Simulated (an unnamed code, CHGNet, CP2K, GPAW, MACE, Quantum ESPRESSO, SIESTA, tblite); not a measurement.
# CP2K runs on void in ZrH (64 atoms), part 3 of 3

Aim: run void in ZrH (64 atoms) in CP2K and see how near its forces come to a plane-wave reference.

Program: CP2K 2026.2; the method stands at each step. Banners, paths, timers and routine set-up lines are dropped from the logs unmarked, and long logs keep their key lines alone; longer cuts are marked.

So far. Step 7 (PBE, DZVP-MOLOPT-SR, 600/30 Ry, diagonalisation): Against the first run (3.6 %), the force difference from the reference is 3.7 %: the change moves forces by 2.8 meV/Å r.m.s., so most of the difference comes from elsewhere.

### Step 8. PBE+D3, DZVP-MOLOPT-SR, 600/50 Ry, diagonalisation

Method: Kohn-Sham DFT, PBE+D3, GTH-PBE pseudopotentials, Gaussian and plane waves, DZVP-MOLOPT-SR-GTH, diagonalisation.

The input, input.inp:

```
&GLOBAL
  PROJECT cell
  RUN_TYPE ENERGY_FORCE
  PRINT_LEVEL LOW
&END GLOBAL
&FORCE_EVAL
  METHOD QS
  STRESS_TENSOR ANALYTICAL
  &DFT
    BASIS_SET_FILE_NAME BASIS_MOLOPT
    POTENTIAL_FILE_NAME GTH_POTENTIALS
    &MGRID
      CUTOFF 600
      REL_CUTOFF 50
      NGRIDS 5
    &END MGRID
    &QS
      EPS_DEFAULT 1.0E-12
    &END QS
    &SCF
      SCF_GUESS ATOMIC
      EPS_SCF 5.0E-06
      MAX_SCF 200
      ADDED_MOS 36
      &DIAGONALIZATION
        ALGORITHM STANDARD
      &END DIAGONALIZATION
      &SMEAR ON
        METHOD FERMI_DIRAC
        ELECTRONIC_TEMPERATURE [K] 580
      &END SMEAR
      &MIXING
        METHOD BROYDEN_MIXING
        ALPHA 0.15
        NBROYDEN 12
      &END MIXING
      &PRINT
        &RESTART OFF
        &END RESTART
      &END PRINT
    &END SCF
    &XC
      &XC_FUNCTIONAL PBE
      &END XC_FUNCTIONAL
      &VDW_POTENTIAL
        POTENTIAL_TYPE PAIR_POTENTIAL
        &PAIR_POTENTIAL
          TYPE DFTD3
          PARAMETER_FILE_NAME dftd3.dat
          REFERENCE_FUNCTIONAL PBE
        &END PAIR_POTENTIAL
      &END VDW_POTENTIAL
    &END XC
    &PRINT
      &MULLIKEN ON
      &END MULLIKEN
      &HIRSHFELD ON
        SHAPE_FUNCTION DENSITY
      &END HIRSHFELD
      &MO ON
        EIGENVALUES T
        OCCUPATION_NUMBERS T
        MO_INDEX_RANGE 197 220
        &EACH
          QS_SCF 0
        &END EACH
        ADD_LAST NUMERIC
      &END MO
    &END PRINT
  &END DFT
  &SUBSYS
    &CELL
      A 9.72840 0.00000 0.00000
      B 0.00000 9.72840 0.00000
      C 0.00000 0.00000 9.89600
    &END CELL
    &COORD
[... 64 atom lines left out: the same atoms as in the first run ...]
    &END COORD
    &KIND Zr
      BASIS_SET DZVP-MOLOPT-SR-GTH-q12
      POTENTIAL GTH-PBE-q12
    &END KIND
    &KIND H
      BASIS_SET DZVP-MOLOPT-SR-GTH-q1
      POTENTIAL GTH-PBE-q1
    &END KIND
  &END SUBSYS
  &PRINT
    &FORCES ON
    &END FORCES
    &STRESS_TENSOR ON
    &END STRESS_TENSOR
  &END PRINT
&END FORCE_EVAL
```

On the command line:

```sh
OMP_NUM_THREADS=2 cp2k.psmp -i input.inp > output.txt
```

Numbers of over 12 decimals in the logs are rounded to 6 here.

The program printed:

```text
CP2K| version string:                                       CP2K version 2026.2
 CP2K| Input file name                                                 input.inp
 GLOBAL| Basis set file name                                        BASIS_MOLOPT
 GLOBAL| Potential file name                                      GTH_POTENTIALS
 GLOBAL| Run type                                                   ENERGY_FORCE
 GLOBAL| Total number of message passing processes                             1
 GLOBAL| Number of threads for this process                                    2
[... lines left out ...]
                        Smear method:                                FERMI_DIRAC
[... lines left out ...]
 Number of electrons:                                                        416
[... lines left out ...]
  Step     Update method    Convergence         Total energy    Change
[... lines left out ...]
  *** SCF run converged in    19 steps ***
[... lines left out ...]
  Fermi energy:                                                 0.324103
  Total energy:                                             -1527.537941
  Total energy (extrapolated to T->0):                      -1527.531802
[... lines left out ...]
 MO| E(Fermi):            0.324103 a.u.          8.819284 eV
[... lines left out ...]
     64       H      2       1.000          1.156                        -0.156
  Total Charge                                                            0.001
 !-----------------------------------------------------------------------------!
 ENERGY| Total FORCE_EVAL ( QS ) energy [hartree]          -1527.537755
 FORCES| Atomic forces [hartree/bohr]
 FORCES|   Atom     x               y               z               |f|
 FORCES|      1 -3.53611958E-03  2.21418722E-02  2.67565709E-04   2.24240549E-02
 FORCES|      2 -9.65969467E-03 -2.57338117E-03  3.81229206E-03   1.06988580E-02
 FORCES|      3 -1.40329862E-03  7.33560346E-04 -4.91125813E-03   5.16021456E-03
[...]
FORCES|     63  2.52395596E-03 -4.70773854E-03 -6.71958480E-04   5.38374256E-03
 FORCES|     64 -7.29041483E-03 -5.44027092E-03  2.57288958E-03   9.45338335E-03
 FORCES| Sum    -1.33413872E-05 -1.41535001E-05  4.99255147E-06
 FORCES| Total atomic force                                       2.00808303E-05
 STRESS| Analytical stress tensor [bar]
 STRESS|                        x                   y                   z
 STRESS|      x       -5.99310227671E+04   2.21611105896E+02  -2.99867021553E+03
 STRESS|      y        2.21611105896E+02  -5.66650807243E+04   2.85059996972E+02
 STRESS|      z       -2.99867021553E+03   2.85059996972E+02  -3.57320873398E+04
 STRESS| 1/3 Trace                                            -5.07760636104E+04
```

Compared with the plane-wave run:

| Property | Result |
| --- | --- |
| r.m.s. force component | 0.3872 eV/Å |
| r.m.s. difference of force components | 18.56 meV/Å |
| longest difference of force vectors | 90.18 meV/Å |
| force difference over r.m.s. force | 4.794 % |
| slope of forces against the reference's | 0.999 |
| correlation of force components | 0.9989 |
| pressure | -5.078 GPa |
| pressure difference | -3.541 GPa |

Against the first run (3.6 %), the force difference from the reference is 4.8 %; the model has changed, so this is no error of the program alone.

### Step 9. PBE, DZVP-MOLOPT-SR, 300/50 Ry, diagonalisation

Method: Kohn-Sham DFT, PBE, GTH-PBE pseudopotentials, Gaussian and plane waves, DZVP-MOLOPT-SR-GTH, diagonalisation.

Edit input.inp of step 8 so:

```diff
@@ -12,5 +12,4 @@
     &MGRID
-      CUTOFF 600
+      CUTOFF 300
       REL_CUTOFF 50
-      NGRIDS 5
     &END MGRID
@@ -44,10 +43,2 @@
       &END XC_FUNCTIONAL
-      &VDW_POTENTIAL
-        POTENTIAL_TYPE PAIR_POTENTIAL
-        &PAIR_POTENTIAL
-          TYPE DFTD3
-          PARAMETER_FILE_NAME dftd3.dat
-          REFERENCE_FUNCTIONAL PBE
-        &END PAIR_POTENTIAL
-      &END VDW_POTENTIAL
     &END XC
@@ -76,5 +67,6 @@
     &END CELL
-    &COORD
-[... 64 atom lines left out: the same atoms as in the first run ...]
-    &END COORD
+    &TOPOLOGY
+      COORD_FILE_NAME structure.xyz
+      COORD_FILE_FORMAT XYZ
+    &END TOPOLOGY
     &KIND Zr
```

The input, structure.xyz:

```xyz
64

[... 64 atom lines left out: the same atoms as in the first run ...]
```

The program printed:

```text
CP2K| version string:                                       CP2K version 2026.2
 CP2K| Input file name                                                 input.inp
 GLOBAL| Basis set file name                                        BASIS_MOLOPT
 GLOBAL| Potential file name                                      GTH_POTENTIALS
 GLOBAL| Run type                                                   ENERGY_FORCE
 GLOBAL| Total number of message passing processes                             1
 GLOBAL| Number of threads for this process                                    2
[... lines left out ...]
                        Smear method:                                FERMI_DIRAC
[... lines left out ...]
 Number of electrons:                                                        416
[... lines left out ...]
  Step     Update method    Convergence         Total energy    Change
[... lines left out ...]
  *** SCF run converged in    19 steps ***
[... lines left out ...]
  Fermi energy:                                                 0.324103
  Total energy:                                             -1527.024087
  Total energy (extrapolated to T->0):                      -1527.017949
[... lines left out ...]
 MO| E(Fermi):            0.324103 a.u.          8.819283 eV
[... lines left out ...]
     64       H      2       1.000          1.156                        -0.156
  Total Charge                                                            0.001
 !-----------------------------------------------------------------------------!
 ENERGY| Total FORCE_EVAL ( QS ) energy [hartree]          -1527.023902
 FORCES| Atomic forces [hartree/bohr]
 FORCES|   Atom     x               y               z               |f|
 FORCES|      1 -3.67009067E-03  2.25415453E-02  2.52345836E-04   2.28397572E-02
 FORCES|      2 -9.46074119E-03 -2.60041120E-03  4.14457428E-03   1.06510684E-02
 FORCES|      3 -1.40538546E-03  7.10375687E-04 -4.93405589E-03   5.17925182E-03
[...]
FORCES|     63  2.72012580E-03 -4.85655129E-03 -8.41735769E-04   5.62971526E-03
 FORCES|     64 -7.35667146E-03 -5.52517225E-03  2.59550876E-03   9.55954021E-03
 FORCES| Sum    -7.23949433E-05 -1.35910691E-04 -2.10413326E-04
 FORCES| Total atomic force                                       2.60742232E-04
 STRESS| Analytical stress tensor [bar]
 STRESS|                        x                   y                   z
 STRESS|      x       -3.01450537143E+04   2.54358969228E+02  -3.01037767148E+03
 STRESS|      y        2.54358969228E+02  -2.69920182577E+04   3.27357888161E+02
 STRESS|      z       -3.01037767148E+03   3.27357888161E+02  -4.13686451001E+03
 STRESS| 1/3 Trace                                            -2.04246454940E+04
```

Against the reference:

| Quantity | Value |
| --- | --- |
| r.m.s. force component | 0.3888 eV/Å |
| r.m.s. difference of force components | 13.98 meV/Å |
| longest difference of force vectors | 82.33 meV/Å |
| force difference over r.m.s. force | 3.612 % |
| slope of forces against the reference's | 1.004 |
| correlation of force components | 0.9994 |
| pressure | -2.042 GPa |
| pressure difference | -0.5055 GPa |
| energy less the same-level run's | -0.0035 meV/atom |
| r.m.s. force difference from the same-level run | 0.93 meV/Å |

This is a coarse setting, run to see what it loses.

Against the first run (3.6 %), the force difference from the reference is 3.6 %: the change moves forces by 0.93 meV/Å r.m.s., so most of the difference comes from elsewhere.

### Step 10. LDA, DZVP-MOLOPT-SR, 600/50 Ry, diagonalisation

Method: Kohn-Sham DFT, LDA, GTH-PADE pseudopotentials, Gaussian and plane waves, DZVP-MOLOPT-SR-GTH, diagonalisation.

Edit input.inp of step 9 so:

```diff
@@ -12,4 +12,5 @@
     &MGRID
-      CUTOFF 300
+      CUTOFF 600
       REL_CUTOFF 50
+      NGRIDS 5
     &END MGRID
@@ -41,3 +42,3 @@
     &XC
-      &XC_FUNCTIONAL PBE
+      &XC_FUNCTIONAL PADE
       &END XC_FUNCTIONAL
@@ -73,3 +74,3 @@
       BASIS_SET DZVP-MOLOPT-SR-GTH-q12
-      POTENTIAL GTH-PBE-q12
+      POTENTIAL GTH-PADE-q12
     &END KIND
@@ -77,3 +78,3 @@
       BASIS_SET DZVP-MOLOPT-SR-GTH-q1
-      POTENTIAL GTH-PBE-q1
+      POTENTIAL GTH-PADE-q1
     &END KIND
```

structure.xyz is that of step 9.

The program printed:

```text
CP2K| version string:                                       CP2K version 2026.2
 CP2K| Input file name                                                 input.inp
 GLOBAL| Basis set file name                                        BASIS_MOLOPT
 GLOBAL| Potential file name                                      GTH_POTENTIALS
 GLOBAL| Run type                                                   ENERGY_FORCE
 GLOBAL| Total number of message passing processes                             1
 GLOBAL| Number of threads for this process                                    2
 TOTAL NUMBERS AND MAXIMUM NUMBERS
  Total number of            - Atomic kinds:                                   2
                             - Atoms:                                         64
[... lines left out ...]
                        Smear method:                                FERMI_DIRAC
[... lines left out ...]
 Number of electrons:                                                        416
[... lines left out ...]
  Step     Update method    Convergence         Total energy    Change
[... lines left out ...]
  *** SCF run converged in    19 steps ***
[... lines left out ...]
  Fermi energy:                                                 0.314142
  Total energy:                                             -1528.956714
  Total energy (extrapolated to T->0):                      -1528.950098
[... lines left out ...]
 MO| E(Fermi):            0.314142 a.u.          8.548240 eV
[... lines left out ...]
 !-----------------------------------------------------------------------------!
 !-----------------------------------------------------------------------------!
                           Hirshfeld Charges
  #Atom  Element  Kind  Ref Charge     Population                    Net charge
      1       Zr     1      12.000         11.870                         0.130
      2       Zr     1      12.000         11.871                         0.129
      3       H      2       1.000          1.128                        -0.128
[...]
63       Zr     1      12.000         11.862                         0.138
     64       H      2       1.000          1.145                        -0.145
  Total Charge                                                            0.001
 !-----------------------------------------------------------------------------!
 ENERGY| Total FORCE_EVAL ( QS ) energy [hartree]          -1528.956572
 FORCES| Atomic forces [hartree/bohr]
 FORCES|   Atom     x               y               z               |f|
 FORCES|      1 -3.11218386E-03  2.14172755E-02 -3.71571639E-05   2.16422447E-02
 FORCES|      2 -9.23394587E-03 -2.55785380E-03  3.97528154E-03   1.03735836E-02
 FORCES|      3 -1.36585467E-03  7.59115215E-04 -4.81883313E-03   5.06586297E-03
[...]
FORCES|     63  5.61653159E-03 -2.63907826E-03  5.68046081E-04   6.23159992E-03
 FORCES|     64 -6.19247285E-03 -5.42127616E-03  3.30800012E-03   8.87016460E-03
 FORCES| Sum    -1.48304050E-05 -1.38025464E-05  2.94251790E-06
 FORCES| Total atomic force                                       2.04721667E-05
 STRESS| Analytical stress tensor [bar]
 STRESS|                        x                   y                   z
 STRESS|      x       -8.36609478687E+04   3.09550078895E+02  -3.02856866588E+03
 STRESS|      y        3.09550078895E+02  -7.89119919340E+04   4.37313842308E+01
 STRESS|      z       -3.02856866588E+03   4.37313842308E+01  -5.24200752423E+04
 STRESS| 1/3 Trace                                            -7.16643383483E+04
```

Numbers from this run, and their distance from the reference:

- r.m.s. force component: 0.3687 eV/Å
- r.m.s. difference of force components: 56.44 meV/Å
- longest difference of force vectors: 274.5 meV/Å
- force difference over r.m.s. force: 14.58 %
- slope of forces against the reference's: 0.9428
- correlation of force components: 0.99
- pressure: -7.166 GPa
- pressure difference: -5.629 GPa

Against the first run (3.6 %), the force difference from the reference is 15 %; the model has changed, so this is no error of the program alone.

### Step 11. Side by side

Differences are against the plane-wave reference, forces as r.m.s. over components; share is that over the reference's r.m.s. force, slope the least-squares factor from reference forces to these. Total energies of different programs have different zeros and aren't compared.

```csv
run,"Δ force, r.m.s. (meV/Å)",share (%),slope,Δ pressure (GPa),cores
reference,-,-,-,-,2
"CP2K PBE, DZVP-MOLOPT-SR, 600/50 Ry, diagonalisation",13.9,3.60,1.003,-0.505,2
"CP2K PBE, TZV2P-MOLOPT (SR for Zr), 600/50 Ry, diagonalisation",4.71,1.22,1.005,0.065,4
"CP2K PBE, SZV-MOLOPT-SR, 600/50 Ry, diagonalisation (coarse)",208,53.8,0.839,-7.36,1
"CP2K r2SCAN, SCAN potentials, DZVP-UZH(SCAN), 800/50 Ry, diagonalisation",41.6,10.8,1.072,0.792,4
"CP2K PBE, DZVP-MOLOPT-SR, 420/50 Ry, diagonalisation (coarse)",13.9,3.60,1.003,-0.505,2
"CP2K PBE, DZVP-MOLOPT-SR, 600/30 Ry, diagonalisation (coarse)",14.5,3.74,0.999,-0.504,2
"CP2K PBE+D3, DZVP-MOLOPT-SR, 600/50 Ry, diagonalisation",18.6,4.79,0.999,-3.54,2
"CP2K PBE, DZVP-MOLOPT-SR, 300/50 Ry, diagonalisation (coarse)",14.0,3.61,1.004,-0.505,2
"CP2K LDA, DZVP-MOLOPT-SR, 600/50 Ry, diagonalisation",56.4,14.6,0.943,-5.63,2
```

Rows marked coarse were listed beforehand as settings not expected to be converged; some can still land near the reference.

Mean charges by element (e), by run and scheme:

```csv
run,scheme,Zr,H
"CP2K PBE, DZVP-MOLOPT-SR, 600/50 Ry, diagonalisation",Mulliken,+0.04,-0.04
"CP2K PBE, DZVP-MOLOPT-SR, 600/50 Ry, diagonalisation",Hirshfeld,+0.15,-0.15
"CP2K PBE, TZV2P-MOLOPT (SR for Zr), 600/50 Ry, diagonalisation",Mulliken,+0.32,-0.32
"CP2K PBE, TZV2P-MOLOPT (SR for Zr), 600/50 Ry, diagonalisation",Hirshfeld,+0.15,-0.15
"CP2K r2SCAN, SCAN potentials, DZVP-UZH(SCAN), 800/50 Ry, diagonalisation",Mulliken,+0.16,-0.16
"CP2K r2SCAN, SCAN potentials, DZVP-UZH(SCAN), 800/50 Ry, diagonalisation",Hirshfeld,+0.16,-0.16
"CP2K PBE, DZVP-MOLOPT-SR, 420/50 Ry, diagonalisation",Mulliken,+0.04,-0.04
"CP2K PBE, DZVP-MOLOPT-SR, 420/50 Ry, diagonalisation",Hirshfeld,+0.15,-0.15
"CP2K PBE+D3, DZVP-MOLOPT-SR, 600/50 Ry, diagonalisation",Mulliken,+0.04,-0.04
"CP2K PBE+D3, DZVP-MOLOPT-SR, 600/50 Ry, diagonalisation",Hirshfeld,+0.15,-0.15
"CP2K LDA, DZVP-MOLOPT-SR, 600/50 Ry, diagonalisation",Mulliken,0.00,0.00
"CP2K LDA, DZVP-MOLOPT-SR, 600/50 Ry, diagonalisation",Hirshfeld,+0.14,-0.14
```

Within one program, basis, potentials and functional, energies share a zero. Each run against its twin at the usual cutoff or grid and solver:

```csv
run,twin,Δ energy (meV/atom),"Δ force, r.m.s. (meV/Å)"
"CP2K PBE, DZVP-MOLOPT-SR, 420/50 Ry, diagonalisation","DZVP-MOLOPT-SR, 600/50 Ry, diagonalisation",-0.0031,0.097
"CP2K PBE, DZVP-MOLOPT-SR, 600/30 Ry, diagonalisation","DZVP-MOLOPT-SR, 600/50 Ry, diagonalisation",-0.0562,2.81
"CP2K PBE, DZVP-MOLOPT-SR, 300/50 Ry, diagonalisation","DZVP-MOLOPT-SR, 600/50 Ry, diagonalisation",-0.0035,0.93
```

Further runs of this program without a result: CP2K GFN1-xTB, diagonalisation (not converged).

### Step 12. Results

* nearest in forces: CP2K PBE, TZV2P-MOLOPT (SR for Zr), 600/50 Ry, diagonalisation, 1.2 %

In words: The PBE runs in local orbitals, coarse settings apart, differ by 1.2 % (CP2K PBE, TZV2P-MOLOPT (SR for Zr), 600/50 Ry, diagonalisation) to 3.6 % (CP2K PBE, DZVP-MOLOPT-SR, 600/50 Ry, diagonalisation); basis, grid and potentials can all enter. Rows with another functional or a dispersion term differ by 4.8 % (CP2K PBE+D3, DZVP-MOLOPT-SR, 600/50 Ry, diagonalisation) to 15 % (CP2K LDA, DZVP-MOLOPT-SR, 600/50 Ry, diagonalisation), which mixes the change of model with differences of basis and potentials, some of them made for another functional. Runs with settings chosen to be coarse differ by 3.6 % (CP2K PBE, DZVP-MOLOPT-SR, 420/50 Ry, diagonalisation) to 54 % (CP2K PBE, SZV-MOLOPT-SR, 600/50 Ry, diagonalisation), their programs' other errors included. In pressure, CP2K PBE, SZV-MOLOPT-SR, 600/50 Ry, diagonalisation misses by -7.4 GPa, at the same functional. Charges hang on scheme and program or settings: among these rows the mean for Zr runs from -0.00 to +0.32 e. The reference's pressure holds the uncorrected Pulay stress of its 45 Ry basis, so small pressure differences, and their order, may be the reference's own error. The reference's pressure of -1.5 GPa belongs to a cell and atoms that aren't relaxed at this level. The runs have no spin polarisation, so any moments at edges, vacancies or dangling bonds can't form. The electronic-structure runs sample only Γ, in a cell whose shortest periodic width is 10 Å, which is coarse for a cell with partly filled levels.

[Also dropped from logs without a mark: logging warnings of Python, and SIESTA's first energy breakdown and zero terms.]

[Logs are printed without paths, hosts, clocks, repeated set-up lines and the standing remarks that a program may print on its own settings, such as how far it seeks lower states.]

[Hosts, paths, dates, database ids (printed as entryN), source tags and the programs' standing remarks are cut or masked in the printed files.]

[This study's Quantum ESPRESSO runs used version 7.5.]
